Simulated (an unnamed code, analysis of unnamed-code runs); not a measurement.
# V_O (F centre) in Li2O (Fm-3m): configuration coordinates and capture (+1/0), part 2 of 2

How strongly does a change of charge at V_O (F centre) couple to the lattice of Li2O (Fm-3m)? We take a cell of 108 host atoms with 1 O taken out, with the states relaxed beforehand.

unnamed code; plane-wave PAW DFT, LDA; two charge states of a defect supercell on the line between their minima, with what follows for optical transitions and capture.

So far. Step 3 (The two energy curves): On a common scale the upper curve is charge +1 with an electron at the conduction bottom, so its minimum is set 2.45 eV (gap less level) over that of charge 0. Step 4 (Analysis of the line): ΔQ = 0.885 amu½ Å, ΔR = 0.323 Å, so the mode's mass is 7.5 amu.

### Step 8. Masses of the carriers

A charged centre draws or repels the carrier, by a factor that depends on its mass.

The input, masses/input.yaml:

```yaml
crystal:
  lattice:
    - [0.0, 2.2469539386, 2.2469539386]
    - [2.2469539386, 0.0, 2.2469539386]
    - [2.2469539386, 2.2469539386, 0.0]
  atoms:
    - { symbol: Li, position: [0.75, 0.75, 0.75] }
    - { symbol: Li, position: [0.25, 0.25, 0.25] }
    - { symbol: O, position: [0.0, 0.0, 0.0] }
basis:
  ecutwfc: 420
  xc_grid: 2
hamiltonian:
  xc: lda
kpoints:
  mp_grid: { grid: [11, 11, 11] }
scf:
  occupations: { method: fixed }
  n_extra_bands: 6
  self_checks: high
output:
  eigenstates:
    kpoints:
      - [0.0, 0.0, 0.0]
      - [0.0, 0.01072841, 0.01072841]
      - [0.0, -0.01072841, -0.01072841]
      - [0.01072841, 0.0, 0.01072841]
      - [-0.01072841, 0.0, -0.01072841]
      - [0.01072841, 0.01072841, 0.0]
      - [-0.01072841, -0.01072841, 0.0]
      - [0.0, 0.5, 0.5]
      - [0.0, 0.51072841, 0.51072841]
      - [0.0, 0.48927159, 0.48927159]
      - [0.01072841, 0.5, 0.51072841]
      - [-0.01072841, 0.5, 0.48927159]
      - [0.01072841, 0.51072841, 0.5]
      - [-0.01072841, 0.48927159, 0.5]
checkpoint:
  read: "../edges.run"
```

The run is started by

```sh
$ dft run input.yaml --threads 4 --pin off --max-ram 7536MiB --backend cpu --events-out ev --progress --plain --runs-dir out
```

Wall time 0.24 s (4 threads of Intel Xeon 6975P-C (Granite Rapids), shared host); peak memory 0.3 GiB; 0.53 s of CPU time.

Second differences of the edge levels at 0.03 Å⁻¹, averaged as inverse masses over directions and degenerate bands, give 0.49 mₑ for electrons and 1.33 mₑ for holes (no spin–orbit coupling). They enter the Sommerfeld factor and the thermal velocity alone.

### Step 9. Capture of an electron, charge +1 to 0

The curves, the energy released (gap less level) and the coupling give the rate of capture by emission of many phonons. The lines are broadened by 0.8 of the final state's quantum from a parabola through all points (the command fits its own curves, starred points included); the degeneracy counts equivalent final structures from the two point groups; the ions beyond the cell enter as one more mode, at the host's longitudinal optical energy from its linear-response run.

The input, cc1.electron.yaml:

```yaml
curves:
  runs:
    initial: [cc1.qp1_M1.lm0.5.run, cc1.qp1_M1.lm0.25.run, cc1.qp1_M1.l0.run, cc1.qp1_M1.l0.25.run, cc1.qp1_M1.l0.5.run, cc1.qp1_M1.l0.75.run, cc1.qp1_M1.l1.run, cc1.qp1_M1.l1.25.run, cc1.qp1_M1.l1.5.run]
    final: [cc1.q0.lm0.5.run, cc1.q0.lm0.25.run, cc1.q0.l0.run, cc1.q0.l0.25.run, cc1.q0.l0.5.run, cc1.q0.l0.75.run, cc1.q0.l1.run, cc1.q0.l1.25.run, cc1.q0.l1.5.run]
    polar_host:
      electronic_epsilon: 2.93
      static_epsilon: 6.74
      phonon_energy: "92.4 meV"
energy_released: "2.451 eV"
coupling: 4.27e-05
coupling_at: final
degeneracy: 1
carrier:
  effective_mass: 0.494
  charge_ratio: -1
  epsilon: 6.74
temperatures: [100, 150, 200, 300, 600, 700]
broadening: "55.9 meV"
```

The run is started by

```sh
$ dft capture-carriers cc1.electron.yaml
```

Wall time 0.33 s (4 threads).

With curves fitted to degree 4 the command refused:

```text
Error: invalid value for `curves`: the initial curve: the fitted polynomial of degree 4 falls without bound. Take an even degree from 2, another one if this is even, or add points further out
```

### Step 10. Capture of a hole, charge 0 to +1

The curves, the energy released (the level) and the coupling give the rate of capture by emission of many phonons. The lines are broadened by 0.8 of the final state's quantum from a parabola through all points (the command fits its own curves, starred points included); the degeneracy counts equivalent final structures from the two point groups; the ions beyond the cell enter as one more mode, at the host's longitudinal optical energy from its linear-response run.

The input, cc1.hole.yaml:

```yaml
curves:
  runs:
    initial: [cc1.q0.lm0.5.run, cc1.q0.lm0.25.run, cc1.q0.l0.run, cc1.q0.l0.25.run, cc1.q0.l0.5.run, cc1.q0.l0.75.run, cc1.q0.l1.run, cc1.q0.l1.25.run, cc1.q0.l1.5.run]
    final: [cc1.qp1_M1.lm0.5.run, cc1.qp1_M1.lm0.25.run, cc1.qp1_M1.l0.run, cc1.qp1_M1.l0.25.run, cc1.qp1_M1.l0.5.run, cc1.qp1_M1.l0.75.run, cc1.qp1_M1.l1.run, cc1.qp1_M1.l1.25.run, cc1.qp1_M1.l1.5.run]
    polar_host:
      electronic_epsilon: 2.93
      static_epsilon: 6.74
      phonon_energy: "92.4 meV"
energy_released: "2.506 eV"
coupling: 8.98e-05
coupling_at: initial
degeneracy: 1
carrier:
  effective_mass: 1.329
  charge_ratio: 0
  epsilon: 6.74
temperatures: [100, 150, 200, 300, 500, 700]
broadening: "57.3 meV"
```

The run is started by

```sh
$ dft capture-carriers cc1.hole.yaml
```

It took 0.32 s on 4 threads.

With curves fitted to degree 4 the command refused:

```text
Error: invalid value for `curves`: the initial curve: the fitted polynomial of degree 4 falls without bound. Take an even degree from 2, another one if this is even, or add points further out
```

### Step 11. Outcome

```json
{
  "level (plus 1/0) above the valence top": "2.51 eV",
  "ΔQ": "0.88 amu½ Å",
  "relaxation energy of charge plus 1": "0.48 eV",
  "relaxation energy of charge 0": "0.46 eV",
  "effective phonon of charge 0": "70 meV",
  "Huang–Rhys factor of charge 0": "6.6",
  "vertical level, plus 1 to 0": "3.38 eV above the valence top",
  "vertical level, 0 to plus 1": "1.62 eV above the valence top",
  "coupling to the filled band states v2 v3 v4": "9.0e-5 eV amu⁻½ Å⁻¹",
  "coupling to the empty band states c1": "4.3e-5 eV amu⁻½ Å⁻¹"
}
```

A change of charge +1/0 moves the atoms by ΔQ = 0.88 amu½ Å and the cell's lattice takes up 0.48 eV (charge +1) and 0.46 eV (charge 0). From the lower to the upper state's minimum the largest moves are 0.09 to 0.10 Å, by 8 Li atoms, 2.0 Å from the defect's centre. From the cell's curves alone, an electron falling from the conduction bottom emits at 1.99 eV, and lifting it back takes 2.93 eV. For +1 to 0, the corrected one-particle levels (2.34 and 4.49 eV) miss the vertical level from total energies (3.38 eV) by up to 1.12 eV; LDA's curvature in the occupation and the error of the finite-size corrections both go into that miss. For 0 to +1, the corrected one-particle levels (2.85 and 0.50 eV) miss the vertical level from total energies (1.62 eV) by up to 1.23 eV; LDA's curvature in the occupation and the error of the finite-size corrections both go into that miss. With the corrections the emission is 1.58 eV, not 1.99: the difference comes from what the ions beyond the cell would take up later and the corrections and alignments at the two structures. Along this line the defect level barely couples to the empty band states taken, so the printed electron coefficient (7.9e-18 cm³/s at 300 K) isn't taken as a result: other states of the band, or modes off this line, can couple more. Along this line the defect level barely couples to the filled band states taken, so the printed hole coefficient (6.4e-19 cm³/s at 300 K) isn't taken as a result: other states of the band, or modes off this line, can couple more. The band states that the cell holds at the zone centre lie 0.76 eV farther apart than the gap, either because an edge doesn't fold onto this point or because the defect and the small cell push them apart; a coupling or rate may be that of a state off the edge. One coordinate stands for all modes. Where the curves cross high up or not at all, a rate falls steeply with the energy released, so the functional's gap error can move it by orders of magnitude. Ions beyond the cell can't answer the change of charge, so relaxation energies and S on the line, which come from uncorrected cell energies, are too small in ionic hosts, in small cells by a factor that can pass two. The runs told in this session's steps took 3.2 min of wall time together, on 4 threads. What this leaves open: sampling at the zone centre alone can move energies of charged and open-shell states by tenths of an eV or more in cells of this size; LDA makes the gap too small and tends to spread out bound carriers.

[Logs are printed without paths, hosts, clocks, repeated set-up lines and the standing remarks that a program may print on its own settings, such as how far it seeks lower states.]

[Hosts, paths, dates, database ids (printed as entryN), source tags and the programs' standing remarks are cut or masked in the printed files.]

[For some hosts the program warned that the k-mesh of the response run may be too coarse for force constants and the static dielectric constant; such warnings are not shown here.]
